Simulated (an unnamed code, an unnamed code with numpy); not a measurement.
# CsLuS2: band edges against volume, part 4 of 4

Wanted: the band edges of CsLuS2 over a range of volumes. The cell was relaxed beforehand at this level; its volume lies 3.5 % under that of the starting entry.

unnamed code; DFT PBEsol, scalar-relativistic, plane waves, PAW.

So far, gap (eV): step 5 (curvature at the band edges, V/V0 1.06) 1.99; step 8 (V/V0 1.03) 1.93; step 11 (V/V0 0.97) 1.75; step 14 (V/V0 0.94) 1.65; step 17 (V/V0 0.9) 1.48.

## Step 19: Bands over the whole zone, band mesh 18×18×18, V/V0 0.85

input.yaml

```yaml
crystal:
  lattice:
    - [1.8555560841, 1.0713058046, 7.6169796554]
    - [-1.8555560841, 1.0713058046, 7.6169796554]
    - [0.0, -2.1426116093, 7.6169796554]
  atoms:
    - { symbol: Cs, position: [1.0, 0.0, 0.0] }
    - { symbol: Lu, position: [0.5, 0.5, 0.5] }
    - { symbol: S, position: [0.7696847151, 0.7696847151, 0.7696847151] }
    - { symbol: S, position: [0.2303152849, 0.2303152849, 0.2303152849] }
kpoints:
  mp_grid: { grid: [9, 9, 9] }
  band_path:
    path:
      - [[0.0, 0.0, 0.0], [0.5, 0.5, 0.5], [0.8201456, 0.1798544, 0.5]]
      - [[0.5, -0.1798544, 0.1798544], [0.5, 0.0, 0.0], [0.0, 0.0, 0.0], [0.3399272, -0.3399272, 0.0]]
      - [[0.6600728, 0.0, 0.3399272], [0.5, 0.0, 0.5], [0.0, 0.0, 0.0]]
    npoints: 8
hamiltonian:
  xc: pbesol
scf:
  occupations: { method: gaussian, width: 0.01 }
  n_extra_bands: 10
output:
  eigenvalues: true
  boltztrap: { nscf_kmesh: [18, 18, 18] }
checkpoint:
  read: start.run
  write: ck
  compress: false
  write_wavefunctions: false
  write_every: 100000
```

Launch:

```bash
> dft run input.yaml --threads 4 --pin off --max-ram 8192MiB --backend cpu --events-out ev --progress --plain --runs-dir out
```

Numbers of over 12 decimals in the logs are rounded to 6 here.

What it wrote:

```text
[...]
Crystal: 4 atoms, lattice volume = 90.849 Å³
Basis set: ecut = 420 eV, 1783 PW (Γ), FFT grids on a1−a2, a2, −a2+a3
Bands: 33, of which v1, the nominal top of the filled ones, is band 23 counted from 1 (22 counted from 0)
Symmetry: 12 space group operations
[...]
k-points: 85 of 729
[...]
--- Band table (eV; the first three rows and the last of 85) ---
  k-point 0: bands = [... 19 lower, 8.1258, 10.0506, 10.1765, 10.1765, 12.7810, 13.6998, 13.6998, 14.4101, ... 6 higher]
  k-point 1: bands = [... 19 lower, 8.1920, 9.4164, 9.8801, 9.9521, 13.0974, 13.6552, 14.0605, 14.7490, ... 6 higher]
  k-point 2: bands = [... 19 lower, 8.3237, 8.3661, 9.5066, 9.5267, 12.8099, 14.0282, 14.7536, 14.7937, ... 6 higher]
  k-point 84: bands = [... 19 lower, 8.2272, 9.4062, 9.5725, 9.8732, 13.1672, 14.0000, 14.1103, 14.3394, ... 6 higher]
[key lines of the parts left out:]
SCF converged after 2 iterations
Free energy (F): -21973.978304 eV
Fermi energy:    10.818809 eV
```

Wall time 20 s (4 threads of Arm Neoverse V1, shared host); peak memory 0.97 GiB; 76 s of CPU time.

The electronic bands at the labelled points (eV, zero at the Fermi level of the run; v1 is the highest filled band, c1 the lowest empty one):

```csv
point,v4,v3,v2,v1,c1,c2,c3,c4
Γ,-2.69,-0.77,-0.64,-0.64,1.96,2.88,2.88,3.59
halfway,-2.66,-1.25,-0.72,-0.72,2.20,2.94,2.94,3.37
T,-2.63,-1.81,-0.80,-0.80,2.49,2.98,3.00,3.00
halfway,-2.46,-2.27,-1.79,-1.38,2.41,2.61,4.43,4.75
H2,-3.21,-2.76,-2.40,-2.18,3.17,3.90,4.10,5.18
jump to H0,-3.21,-2.76,-2.40,-2.18,3.17,3.90,4.10,5.18
halfway,-2.93,-2.55,-2.34,-1.99,2.45,3.16,4.31,4.54
L,-2.48,-2.42,-2.38,-1.73,1.42,2.00,4.54,5.39
halfway,-2.58,-2.47,-1.42,-1.39,1.88,3.08,4.02,4.16
Γ,-2.69,-0.77,-0.64,-0.64,1.96,2.88,2.88,3.59
halfway,-2.99,-2.37,-2.19,-1.41,2.89,3.00,3.68,4.23
S0,-3.21,-2.71,-2.49,-2.13,3.18,3.91,4.14,5.09
jump to S2,-3.21,-2.71,-2.49,-2.13,3.18,3.91,4.14,5.09
halfway,-3.13,-2.54,-2.28,-1.91,1.65,4.03,4.68,4.91
F,-3.00,-2.70,-1.51,-1.44,0.59,3.39,4.83,5.24
halfway,-2.67,-2.43,-1.77,-1.46,1.96,3.03,3.99,4.16
Γ,-2.69,-0.77,-0.64,-0.64,1.96,2.88,2.88,3.59
```

The path shows an indirect gap of 1.23 eV (valence top at Γ, conduction bottom at F). The least direct gap is 2.04 eV.

## Step 20: Curvature at the band edges, V/V0 0.85

input.yaml, the sections that differ from step 19:

```yaml
kpoints:
  mp_grid: { grid: [9, 9, 9] }
output:
  eigenvalues: true
  eigenstates:
    kpoints:
      - [0.0, -0.5, -0.5]
      - [0.002362567, -0.502362567, -0.5]
      - [0.001364029, -0.498635971, -0.502728058]
      - [0.00969824, -0.49030176, -0.49030176]
      - [0.002635102, -0.500706073, -0.501929028]
      - [0.000706073, -0.502635102, -0.498070972]
      - [0.008528278, -0.494812896, -0.493142309]
      - [-0.005187104, -0.508528278, -0.506857691]
      [... 98 more points cut here ...]
# crystal, hamiltonian, scf, checkpoint: as in step 19
```

What it wrote:

```text
[...]
Crystal: 4 atoms, lattice volume = 90.849 Å³
Basis set: ecut = 420 eV, 1783 PW (Γ), FFT grids on a1−a2, a2, −a2+a3
Bands: 33, of which v1, the nominal top of the filled ones, is band 23 counted from 1 (22 counted from 0)
Symmetry: 12 space group operations
[...]
k-points: 85 of 729
[...]
--- Band table (eV; the first three rows and the last of 85) ---
  k-point 0: bands = [... 19 lower, 8.1258, 10.0506, 10.1765, 10.1765, 12.7810, 13.6998, 13.6998, 14.4101, ... 6 higher]
  k-point 1: bands = [... 19 lower, 8.1920, 9.4164, 9.8801, 9.9521, 13.0974, 13.6552, 14.0605, 14.7490, ... 6 higher]
  k-point 2: bands = [... 19 lower, 8.3237, 8.3661, 9.5066, 9.5267, 12.8099, 14.0282, 14.7536, 14.7937, ... 6 higher]
  k-point 84: bands = [... 19 lower, 8.2272, 9.4062, 9.5725, 9.8732, 13.1672, 14.0000, 14.1103, 14.3394, ... 6 higher]
[key lines of the parts left out:]
SCF converged after 2 iterations
Free energy (F): -21973.978304 eV
Fermi energy:    10.818809 eV
```

It took 6.6 s on 4 threads; peak memory 0.53 GiB.

At V/V0 = 0.85 the gap is 1.24 eV, from Γ to F, against 1.48 eV (Γ to F) at 0.9.

## Step 21: The series

This step: DFT PBEsol, scalar-relativistic, plane waves, PAW (unnamed code with numpy post-processing).

Series, by row:

```csv
V/V0,pressure (GPa),gap (eV),VBM,CBM,electron conductivity mass (m_e),hole conductivity mass (m_e)
1.06,-2.43,1.995,Γ,F,0.451,0.984
1.03,-1.31,1.927,Γ,F,0.438,0.951
0.97,1.54,1.754,Γ,F,0.41,0.874
0.94,3.34,1.648,Γ,F,0.395,0.836
0.9,6.24,1.484,Γ,F,0.375,0.781
0.85,10.8,1.236,Γ,F,0.346,0.662
```

Gap against pressure:

```csv
pressure (GPa),gap (eV)
-2.43,1.99
-1.31,1.93
1.54,1.75
3.34,1.65
6.24,1.48
10.80,1.24
```

## Step 22: Outcome

```json
{"V/V0, first and last": "1.06 and 0.85", "pressure (GPa), first and last": "-2.43 and 10.8", "gap (eV), first and last": "1.995 and 1.236", "electron conductivity mass (m_e), first and last": "0.451 and 0.346", "hole conductivity mass (m_e), first and last": "0.984 and 0.662"}
```

**Reading.** A parabola through the 4 points from -2.4 to 3.3 GPa with the conduction minimum at F gives a gap of 1.85 eV and a slope of -60 meV/GPa at zero pressure. The gap narrows with pressure over the whole range. A real crystal may change phase within this range. Semilocal functionals usually give gaps that are too small, and light masses that are too light along with them. Spin–orbit coupling is left out, which can shift and split bands of the heavier elements.

[Launcher and loader lines and one remark on files are left out of these logs.]

[Logs are printed without paths, hosts, clocks, repeated set-up lines and the standing remarks that a program may print on its own settings, such as how far it seeks lower states.]

[Hosts, paths, dates, database ids (printed as entryN), source tags and the programs' standing remarks are cut or masked in the printed files.]
